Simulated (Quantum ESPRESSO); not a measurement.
**InP (F-43m): what a setting does to the phonons**

Which settings are enough for the phonons of InP (F-43m)?

Calculated with Quantum ESPRESSO 7.5; DFT LDA, scalar-relativistic, plane waves, PseudoDojo norm-conserving pseudopotentials.

**Measured values to reproduce.**

“Universal growth of ultra-thin III–V semiconductor single crystals” (2020, pmc:7414113) reports for InP, zinc blende, by Raman, 532 nm excitation (bulk InP reference crystal): Raman mode (TO, bulk) 306 cm⁻¹ [bulk reference spectrum shown in the supplement; assignment to TO implied by order].

Most raw output is cut from this account.

The database entry behind the starting cell differs from later determinations by our own check (0.1 to 0.3 % short, probably kX units), so it need not match the best structure at ambient conditions.

### Step 1. Starting point

Symmetry: F-43m, No. 216, cubic system. Conventional cell: a = 5.861 Å, b = 5.861 Å, c = 5.861 Å, α = 90.00°, β = 90.00°, γ = 90.00°. In has 4 P at 2.54 Å nearest. Nearest to P lie 4 In at 2.54 Å. Farther neighbours are not listed.

Structure file:

```cif
data_structure
_symmetry_space_group_name_H-M 'F-43m'
_symmetry_Int_Tables_number 216
_cell_length_a 5.8610
_cell_length_b 5.8610
_cell_length_c 5.8610
_cell_angle_alpha 90.000
_cell_angle_beta 90.000
_cell_angle_gamma 90.000
_cell_volume 201.33
loop_
_atom_site_label
_atom_site_type_symbol
_atom_site_symmetry_multiplicity
_atom_site_Wyckoff_symbol
_atom_site_fract_x
_atom_site_fract_y
_atom_site_fract_z
_atom_site_occupancy
In1 In 4 a 0.00000 0.00000 0.00000 1
P1 P 4 d 0.25000 0.25000 0.75000 1
```

### Step 2. A first look

A cheap run with smearing and empty bands tells whether the crystal has a gap, which decides between fixed occupations and smearing later on.

The input, probe.in:

```
 &control
    calculation='scf',
    prefix='x',
    outdir='./tmp',
    pseudo_dir='./pseudo',
    tprnfor=.true.,
    tstress=.true.,
    verbosity='high',
 /
 &system
    ibrav=0,
    nat=2,
    ntyp=2,
    ecutwfc=70.0,
    occupations='smearing',
    smearing='gaussian',
    degauss=0.01,
 /
 &electrons
    conv_thr=1.0d-07,
    mixing_beta=0.7,
    electron_maxstep=100,
 /
ATOMIC_SPECIES
 In    114.8180  In.upf
 P      30.9738  P.upf
CELL_PARAMETERS angstrom
    -2.930500000    0.000000000    2.930500000
     0.000000000    2.930500000    2.930500000
    -2.930500000    2.930500000    0.000000000
ATOMIC_POSITIONS crystal
 In     0.000000000   0.000000000   0.000000000
 P      0.250000000   0.250000000   0.250000000
K_POINTS automatic
 6 6 6 0 0 0
```

Launch:

```sh
> OMP_NUM_THREADS=1 mpirun -n 4 pw.x -nk 4 -in probe.in > probe.out
```

Run time: 6.4 s. Hardware: 4 MPI ranks of Intel Xeon Platinum 8259CL at 2.50GHz (Skylake/Cascade Lake), shared host.

This step gave:

```yaml
volume_per_atom: 25.17 Å³
pressure: -1.393 GPa
gap_on_the_k_mesh: 0.4830 eV
```

A gap of 0.48 eV opens on this mesh, so the crystal is taken as an insulator; the start stands at -1.4 GPa.

### Step 3. Relaxation

The relaxation runs at a cutoff a fifth above that of the response, since stress converges more slowly with the basis than frequencies do. Forces and stress are brought to rest with tight thresholds.

The input, relax.in:

```
 &control
    calculation='vc-relax',
    prefix='x',
    outdir='./tmp',
    pseudo_dir='./pseudo',
    tprnfor=.true.,
    tstress=.true.,
    forc_conv_thr=2.0d-05,
    etot_conv_thr=1.0d-07,
    nstep=40,
 /
 &system
    ibrav=0,
    nat=2,
    ntyp=2,
    ecutwfc=84,
    occupations='fixed',
    nbnd=11,
 /
 &electrons
    conv_thr=1.0d-11,
    mixing_beta=0.7,
    electron_maxstep=100,
 /
 &ions
 /
 &cell
    press_conv_thr=0.2,
 /
ATOMIC_SPECIES
 In    114.8180  In.upf
 P      30.9738  P.upf
CELL_PARAMETERS angstrom
    -2.930500000    0.000000000    2.930500000
     0.000000000    2.930500000    2.930500000
    -2.930500000    2.930500000    0.000000000
ATOMIC_POSITIONS crystal
 In     0.000000000   0.000000000   0.000000000
 P      0.250000000   0.250000000   0.250000000
K_POINTS automatic
 12 12 12 0 0 0
```

Launch:

```sh
> OMP_NUM_THREADS=1 mpirun -n 4 pw.x -nk 4 -in relax.in > relax.out
```

Wall time 2.5 min (4 MPI ranks).

Relaxation path:

| step | energy less that of the first step (eV) | largest force (eV/Å) | pressure (GPa) | volume (Å³) |
| --- | --- | --- | --- | --- |
| 1 | 0.0000 | 0.0000 | -1.34 | 50.33 |
| 2 | -0.0024 | 0.0000 | -0.89 | 49.99 |
| 3 | -0.0041 | 0.0000 | -0.18 | 49.48 |
| 4 | -0.0042 | 0.0000 | 0.00 | 49.35 |
| 5 | -0.0042 | 0.0000 | 0.00 | 49.35 |
| 6 | -0.0041 | 0.0000 | 0.00 | 49.35 |

| conventional cell, symmetrised | before | after | change |
| --- | --- | --- | --- |
| a (Å) | 5.861 | 5.823 | -0.7 % |
| b (Å) | 5.861 | 5.823 | -0.7 % |
| c (Å) | 5.861 | 5.823 | -0.7 % |
| volume (Å³/atom) | 25.17 | 24.68 | -1.9 % |

Final coordinates:

```
CELL_PARAMETERS angstrom
-2.91135 0.00000 2.91135
0.00000 2.91135 2.91135
-2.91135 2.91135 0.00000
ATOMIC_POSITIONS crystal
In 0.00000 0.00000 0.00000
P 0.25000 0.25000 0.25000
```

The last row of the table of steps is pw.x's closing run on a basis chosen anew for the final cell, so its energy can jump.

Read from the output:

```
volume per atom   : 24.68 Å³
pressure          : 0.002 GPa
gap on the k-mesh : 0.5947 eV
```

The volume changes by -1.9 % from the cell with which this run began.

### Step 4. Self-consistent run for the response

Perturbation theory inherits every error of the wavefunctions, so the threshold is set near the limit of the arithmetic. With a gap, occupations are fixed, which also allows the response to an electric field.

The input, scf.in:

```
 &control
    calculation='scf',
    prefix='x',
    outdir='./tmp',
    pseudo_dir='./pseudo',
    tprnfor=.true.,
    tstress=.true.,
 /
 &system
    ibrav=0,
    nat=2,
    ntyp=2,
    ecutwfc=70.0,
    occupations='fixed',
    nbnd=11,
 /
 &electrons
    conv_thr=1.0d-12,
    mixing_beta=0.7,
    electron_maxstep=100,
 /
ATOMIC_SPECIES
 In    114.8180  In.upf
 P      30.9738  P.upf
CELL_PARAMETERS angstrom
    -2.911347918    0.000000000    2.911347918
     0.000000000    2.911347918    2.911347918
    -2.911347918    2.911347918    0.000000000
ATOMIC_POSITIONS crystal
 In     0.000000000   0.000000000   0.000000000
 P      0.250000000   0.250000000   0.250000000
K_POINTS automatic
 12 12 12 0 0 0
```

Launch:

```sh
> OMP_NUM_THREADS=1 mpirun -n 4 pw.x -nk 4 -in scf.in > scf.out
```

The job ended after 31 s (4 MPI ranks; 2 min of CPU time).

Read from the output:

| Item | Value |
| --- | --- |
| pressure | -0.001 GPa |
| gap on the k-mesh | 0.5948 eV |

The cell stands at -0.001 GPa, close enough for phonons.

### Step 5. Zone-centre response

At q = 0 one unit cell holds all displacements; symmetry groups them into irreducible representations that are solved one by one. The response to a field gives ε∞ and the Born charges, which polar modes need.

The input, ph.in:

```
phonons
 &inputph
    prefix='x',
    outdir='./tmp',
    fildyn='g.dyn',
    tr2_ph=1.0d-18,
    epsil=.true.,
 /
0.000000000000 0.000000000000 0.000000000000
```

Launch:

```sh
> OMP_NUM_THREADS=1 mpirun -n 4 ph.x -nk 4 -in ph.in > ph.out
```

Run time: 10 min. Hardware: 4 MPI ranks.

Numbers from this step:

* miss of the charge sum rule: 0.02276 e
* largest acoustic frequency at the zone centre before the sum rule: -0.64 cm⁻¹
* highest optical zone-centre mode (no LO-TO term): 304.2 cm⁻¹
* lowest optical zone-centre mode: 304.2 cm⁻¹
* mean high-frequency dielectric constant: 13.17
* largest Born charge in size (third of the trace): 2.492 e

Born charge (rows field, columns displacement), before the sum rule (e), principal values of the symmetric part by kind of site:

| atom | atoms with these values | low | middle | high | mean |
| --- | --- | --- | --- | --- | --- |
| In1 | 1 | 2.47 | 2.47 | 2.47 | 2.47 |
| P2 | 1 | -2.49 | -2.49 | -2.49 | -2.49 |

In full for In1:

```
2.47 0.00 0.00
0.00 2.47 0.00
0.00 0.00 2.47
```

High-frequency dielectric tensor:

```
13.17  0.00  0.00
 0.00 13.17  0.00
 0.00  0.00 13.17
```

The acoustic modes at Γ come out as far as 0.6 cm⁻¹ from zero, where they should vanish, a small numerical error; the Born charges miss their sum rule by 0.023 e, which is fair.

### Step 6. Modes with the sum rule

A rigid shift of the crystal must cost nothing, but grids and finite bases break this; the acoustic sum rule is imposed before the matrix is diagonalised again. With Born charges the intensities follow, and the static dielectric tensor.

The input, dynmat.in:

```
 &input
    fildyn='g.dyn',
    asr='simple',
    fileig='dynmat.eig',
    lperm=.true.,
 /
```

Launch:

```sh
> dynmat.x -in dynmat.in > dynmat.out
```

The job ended after 0.62 s (1 thread).

Read from the output:

| Property | Result |
| --- | --- |
| mean static dielectric constant | 15.89 |

Unit eigenvectors of the mass-weighted matrix after the sum rule; no LO-TO term. Modes at Γ, with each element's share of the kinetic energy:

| mode | frequency (cm⁻¹) | symmetry | In % | P % |
| --- | --- | --- | --- | --- |
| 1 | 0.0 | acoustic | 79 | 21 |
| 2 | 0.0 | acoustic | 79 | 21 |
| 3 | 0.0 | acoustic | 79 | 21 |
| 4 | 304.2 | T2 | 21 | 79 |
| 5 | 304.2 | T2 | 21 | 79 |
| 6 | 304.2 | T2 | 21 | 79 |

Displacements in mode 6 (304.2 cm⁻¹), the largest set to 1:
```
In1  0.00  0.00 -0.27
P2   0.00  0.00  1.00
```

Degenerate modes summed, no LO-TO term. Lines of the infrared spectrum (strongest = 100):

| position (cm⁻¹) | lines merged | label | IR intensity, relative |
| --- | --- | --- | --- |
| 304 | 3 | T2 | 100 |

Static dielectric tensor (ions relaxed, fixed cell):

```
15.89  0.00  0.00
 0.00 15.89  0.00
 0.00  0.00 15.89
```

The rule moves no optical mode by more than 0.1 cm⁻¹.

### Step 7. Modes along a direction of q (1 0 0)

A longitudinal polar mode sets up a macroscopic field that stiffens it; the term hangs on the direction from which q goes to zero.

The input, dynmat.in:

```
 &input
    fildyn='g.dyn',
    asr='simple',
    fileig='dynmat.eig',
    q(1)=1.0,
    q(2)=0.0,
    q(3)=0.0,
 /
```

Launch:

```sh
> dynmat.x -in dynmat.in > dynmat.out
```

Wall time 0.6 s (1 thread).

Numbers from this step:

```yaml
highest_mode_moved_by_the_lo_to_term: 334.1 cm⁻¹
```

Zone-centre frequencies as printed; negative means imaginary. Modes:

| mode | frequency (cm⁻¹) |
| --- | --- |
| 1 | 0 |
| 2 | 0 |
| 3 | 0 |
| 4 | 304.2 |
| 5 | 304.2 |
| 6 | 334.1 |

The field moves one mode, from 304 to 334 cm⁻¹; the others stay.

### Step 8. Self-consistent run for the response, cutoff 24 Ry

Energy, stress and frequencies converge at unlike rates, so the cutoff is scanned on the frequencies themselves.

scf.in: that of step 4 with these lines changed.

```diff
@@ -12,3 +12,3 @@
     ntyp=2,
-    ecutwfc=70.0,
+    ecutwfc=24.0,
     occupations='fixed',
```

Launch:

```sh
> OMP_NUM_THREADS=1 mpirun -n 4 pw.x -nk 4 -in scf.in > scf.out
```

It took 4.2 s on 4 MPI ranks.

### Step 9. Linear response at Γ, cutoff 24 Ry

It starts from a fresh copy of the ground state of step 8.

ph.in: that of step 5 with these lines changed.

```diff
@@ -4,3 +4,3 @@
     outdir='./tmp',
-    fildyn='g.dyn',
+    fildyn='s.dyn',
     tr2_ph=1.0d-18,
```

Launch:

```sh
> OMP_NUM_THREADS=1 mpirun -n 4 ph.x -nk 4 -in ph.in > ph.out
```

Wall time 88 s (4 MPI ranks).

### Step 10. Self-consistent run for the response, cutoff 35 Ry

scf.in: that of step 8 with these lines changed.

```diff
@@ -12,3 +12,3 @@
     ntyp=2,
-    ecutwfc=24.0,
+    ecutwfc=35.0,
     occupations='fixed',
```

Launch:

```sh
> OMP_NUM_THREADS=1 mpirun -n 4 pw.x -nk 4 -in scf.in > scf.out
```

Elapsed: 6.9 s, on 4 MPI ranks.

### Step 11. Linear response at Γ, cutoff 35 Ry

It starts from a fresh copy of the ground state of step 10.

ph.in is that of step 9.

Launch:

```sh
> OMP_NUM_THREADS=1 mpirun -n 4 ph.x -nk 4 -in ph.in > ph.out
```

Elapsed: 2.3 min, on 4 MPI ranks.

### Step 12. Ground state, cutoff 46 Ry

scf.in: that of step 10 with these lines changed.

```diff
@@ -12,3 +12,3 @@
     ntyp=2,
-    ecutwfc=35.0,
+    ecutwfc=46.0,
     occupations='fixed',
```

Launch:

```sh
> OMP_NUM_THREADS=1 mpirun -n 4 pw.x -nk 4 -in scf.in > scf.out
```

Elapsed: 17 s, on 4 MPI ranks.

### Step 13. Zone-centre response, cutoff 46 Ry

It starts from a fresh copy of the ground state of step 12.

ph.in is that of step 11.

Launch:

```sh
> OMP_NUM_THREADS=1 mpirun -n 4 ph.x -nk 4 -in ph.in > ph.out
```

Run time: 3.8 min. Hardware: 4 MPI ranks.

### Step 14. Self-consistent run for the response, cutoff 56 Ry

scf.in: that of step 12 with these lines changed.

```diff
@@ -12,3 +12,3 @@
     ntyp=2,
-    ecutwfc=46.0,
+    ecutwfc=56.0,
     occupations='fixed',
```

Launch:

```sh
> OMP_NUM_THREADS=1 mpirun -n 4 pw.x -nk 4 -in scf.in > scf.out
```

Run time: 16 s. Hardware: 4 MPI ranks.

### Step 15. Linear response at Γ, cutoff 56 Ry

It starts from a fresh copy of the ground state of step 14.

ph.in is that of step 13.

Launch:

```sh
> OMP_NUM_THREADS=1 mpirun -n 4 ph.x -nk 4 -in ph.in > ph.out
```

Run time: 5.3 min. Hardware: 4 MPI ranks; 21 min of CPU time.

The highest optical mode without the LO-TO term lies at 304.1 cm⁻¹, +0.3 from the run before.

### Step 16. Linear response at Γ, cutoff 70 Ry

It starts from a fresh copy of the ground state of step 4.

ph.in is that of step 15.

Wall time 9.9 min (4 MPI ranks).

The highest optical mode without the LO-TO term lies at 304.2 cm⁻¹, +0.0 from the run before.

### Step 17. Self-consistent run for the response, cutoff 88 Ry

scf.in: that of step 14 with these lines changed.

```diff
@@ -12,3 +12,3 @@
     ntyp=2,
-    ecutwfc=56.0,
+    ecutwfc=88.0,
     occupations='fixed',
```

Launch:

```sh
> OMP_NUM_THREADS=1 mpirun -n 4 pw.x -nk 4 -in scf.in > scf.out
```

Elapsed: 32 s, on 4 MPI ranks; 2.1 min of CPU time.

### Step 18. Linear response at Γ, cutoff 88 Ry

It starts from a fresh copy of the ground state of step 17.

ph.in is that of step 16.

Launch:

```sh
> OMP_NUM_THREADS=1 mpirun -n 4 ph.x -nk 4 -in ph.in > ph.out
```

The job ended after 11 min (4 MPI ranks).

The highest optical mode without the LO-TO term lies at 304.2 cm⁻¹, +0.0 from the run before.

### Step 19. The series together: ecutwfc

No sum rule. Series, by row:

| ecutwfc (Ry) | mode 1 (cm⁻¹) | mode 2 (cm⁻¹) | mode 3 (cm⁻¹) | mode 4 (cm⁻¹) | mode 5 (cm⁻¹) | mode 6 (cm⁻¹) | mean ε∞ | pressure (GPa) | CPU time (s) |
| --- | --- | --- | --- | --- | --- | --- | --- | --- | --- |
| 24 | -339.1 | -339.1 | -339.1 | -2 | -2 | -2 | -347890 | -515.8 | 366.7 |
| 35 | 1.79 | 1.79 | 1.79 | 310.2 | 310.2 | 310.2 | 14.05 | -191.8 | 580.2 |
| 46 | 1.58 | 1.58 | 1.58 | 303.8 | 303.8 | 303.8 | 13.19 | -36.92 | 986.6 |
| 56 | 1.64 | 1.64 | 1.64 | 304.1 | 304.1 | 304.1 | 13.17 | -3.93 | 1336 |
| 70 | -0.64 | -0.64 | -0.64 | 304.2 | 304.2 | 304.2 | 13.17 | 0 | 2506 |
| 88 | 1.73 | 1.73 | 1.73 | 304.2 | 304.2 | 304.2 | 13.17 | 0 | 2823 |

Shifts of the modes along the series. Table of frequency less that of the tightest run, optical mode 1 by ecutwfc:

| ecutwfc (Ry) | frequency less that of the tightest run, optical mode 1 (cm⁻¹) |
| --- | --- |
| 24.0 | -643 |
| 35.0 | 6.01 |
| 46.0 | -0.33 |
| 56.0 | -0.02 |
| 70.0 | 0 |
| 88.0 | 0 |

The loosest runs are far off; in its optical modes the run next to the reference lies 0.00 cm⁻¹ from it.

### Step 20. Self-consistent run for the response, k mesh 2×2×2

scf.in: that of step 17 with these lines changed.

```diff
@@ -12,3 +12,3 @@
     ntyp=2,
-    ecutwfc=88.0,
+    ecutwfc=70.0,
     occupations='fixed',
@@ -32,2 +32,2 @@
 K_POINTS automatic
- 12 12 12 0 0 0
+ 2 2 2 0 0 0
```

Launch:

```sh
> OMP_NUM_THREADS=1 mpirun -n 4 pw.x -nk 2 -in scf.in > scf.out
```

It took 2.7 s on 4 MPI ranks; 10 s of CPU time.

### Step 21. Zone-centre response, k mesh 2×2×2

The response is a sum over the zone, so the k mesh is scanned at a fixed cell.

It starts from a fresh copy of the ground state of step 20.

ph.in is that of step 18.

Launch:

```sh
> OMP_NUM_THREADS=1 mpirun -n 4 ph.x -nk 2 -in ph.in > ph.out
```

Elapsed: 54 s, on 4 MPI ranks; 3.6 min of CPU time.

### Step 22. Ground state, k mesh 3×3×3

scf.in: that of step 20 with these lines changed.

```diff
@@ -32,2 +32,2 @@
 K_POINTS automatic
- 2 2 2 0 0 0
+ 3 3 3 0 0 0
```

Launch:

```sh
> OMP_NUM_THREADS=1 mpirun -n 4 pw.x -nk 4 -in scf.in > scf.out
```

Elapsed: 4.1 s, on 4 MPI ranks.

### Step 23. Linear response at Γ, k mesh 3×3×3

It starts from a fresh copy of the ground state of step 22.

ph.in is that of step 21.

Launch:

```sh
> OMP_NUM_THREADS=1 mpirun -n 4 ph.x -nk 4 -in ph.in > ph.out
```

Elapsed: 48 s, on 4 MPI ranks.

### Step 24. Ground state, k mesh 4×4×4

scf.in: that of step 22 with these lines changed.

```diff
@@ -32,2 +32,2 @@
 K_POINTS automatic
- 3 3 3 0 0 0
+ 4 4 4 0 0 0
```

Launch:

```sh
> OMP_NUM_THREADS=1 mpirun -n 4 pw.x -nk 4 -in scf.in > scf.out
```

Run time: 6.6 s. Hardware: 4 MPI ranks; 26 s of CPU time.

### Step 25. Linear response at Γ, k mesh 4×4×4

It starts from a fresh copy of the ground state of step 24.

ph.in is that of step 23.

Launch:

```sh
> OMP_NUM_THREADS=1 mpirun -n 4 ph.x -nk 4 -in ph.in > ph.out
```

Wall time 82 s (4 MPI ranks); 5.4 min of CPU time.

### Step 26. Self-consistent run for the response, k mesh 6×6×6

scf.in: that of step 24 with these lines changed.

```diff
@@ -32,2 +32,2 @@
 K_POINTS automatic
- 4 4 4 0 0 0
+ 6 6 6 0 0 0
```

Launch:

```sh
> OMP_NUM_THREADS=1 mpirun -n 4 pw.x -nk 4 -in scf.in > scf.out
```

It took 8.7 s on 4 MPI ranks.

### Step 27. Zone-centre response, k mesh 6×6×6

It starts from a fresh copy of the ground state of step 26.

ph.in is that of step 25.

Launch:

```sh
> OMP_NUM_THREADS=1 mpirun -n 4 ph.x -nk 4 -in ph.in > ph.out
```

Run time: 2.5 min. Hardware: 4 MPI ranks; 9.8 min of CPU time.

### Step 28. Ground state, k mesh 8×8×8

scf.in: that of step 26 with these lines changed.

```diff
@@ -32,2 +32,2 @@
 K_POINTS automatic
- 6 6 6 0 0 0
+ 8 8 8 0 0 0
```

Launch:

```sh
> OMP_NUM_THREADS=1 mpirun -n 4 pw.x -nk 4 -in scf.in > scf.out
```

Elapsed: 13 s, on 4 MPI ranks; 50 s of CPU time.

### Step 29. Zone-centre response, k mesh 8×8×8

It starts from a fresh copy of the ground state of step 28.

ph.in is that of step 27.

Launch:

```sh
> OMP_NUM_THREADS=1 mpirun -n 4 ph.x -nk 4 -in ph.in > ph.out
```

It took 4.1 min on 4 MPI ranks; 16 min of CPU time.

### Step 30. Linear response at Γ, k mesh 12×12×12

It starts from a fresh copy of the ground state of step 4.

ph.in is that of step 29.

Wall time 8 min (4 MPI ranks).

The run was cut off at its time limit.

### Step 31. Ground state, k mesh 16×16×16

scf.in: that of step 28 with these lines changed.

```diff
@@ -32,2 +32,2 @@
 K_POINTS automatic
- 8 8 8 0 0 0
+ 16 16 16 0 0 0
```

Launch:

```sh
> OMP_NUM_THREADS=1 mpirun -n 4 pw.x -nk 4 -in scf.in > scf.out
```

Elapsed: 47 s, on 4 MPI ranks.

### Step 32. Linear response at Γ, k mesh 16×16×16

It starts from a fresh copy of the ground state of step 31.

ph.in is that of step 30.

Launch:

```sh
> OMP_NUM_THREADS=1 mpirun -n 4 ph.x -nk 4 -in ph.in > ph.out
```

It took 13 min on 4 MPI ranks.

The run was cut off at its time limit.

### Step 33. The series together: k divisions

No sum rule. Series, by row:

| k divisions (longest) | mode 1 (cm⁻¹) | mode 2 (cm⁻¹) | mode 3 (cm⁻¹) | mode 4 (cm⁻¹) | mode 5 (cm⁻¹) | mode 6 (cm⁻¹) | mean ε∞ | pressure (GPa) | CPU time (s) |
| --- | --- | --- | --- | --- | --- | --- | --- | --- | --- |
| 2 | -2.15 | -2.15 | -2.15 | 313.2 | 313.2 | 313.2 | 817.1 | 4.11 | 227.1 |
| 3 | 1.2 | 1.2 | 1.2 | 308.3 | 308.3 | 308.3 | 174.8 | 0.86 | 206.1 |
| 4 | 0.53 | 0.53 | 0.53 | 305.8 | 305.8 | 305.8 | 73.22 | 0.18 | 351.8 |
| 6 | -1.84 | -1.84 | -1.84 | 304.5 | 304.5 | 304.5 | 28.38 | -0.02 | 623.8 |
| 8 | 1.19 | 1.19 | 1.19 | 304.2 | 304.2 | 304.2 | 18.14 | -0.01 | 1031 |

Shifts of the modes along the series. The frequency less that of the tightest run, optical mode 1 by k divisions:

| k divisions | frequency less that of the tightest run, optical mode 1 (cm⁻¹) |
| --- | --- |
| 2.00 | 8.97 |
| 3.00 | 4.05 |
| 4.00 | 1.57 |
| 6.00 | 0.23 |
| 8.00 | 0 |

The optical modes lie up to 9.0 cm⁻¹ from the reference run of the series, and 0.23 cm⁻¹ in the run next to it. These are the frequencies of ph.x before the sum rule.

(Part 1 of 2 ends here.)

[Host names and launcher messages were left out of these logs when they were recorded.]

[Logs are printed without paths, hosts, clocks, repeated set-up lines and the standing remarks that a program may print on its own settings, such as how far it seeks lower states.]

[Hosts, paths, dates, database ids (printed as entryN), source tags and the programs' standing remarks are cut or masked in the printed files.]
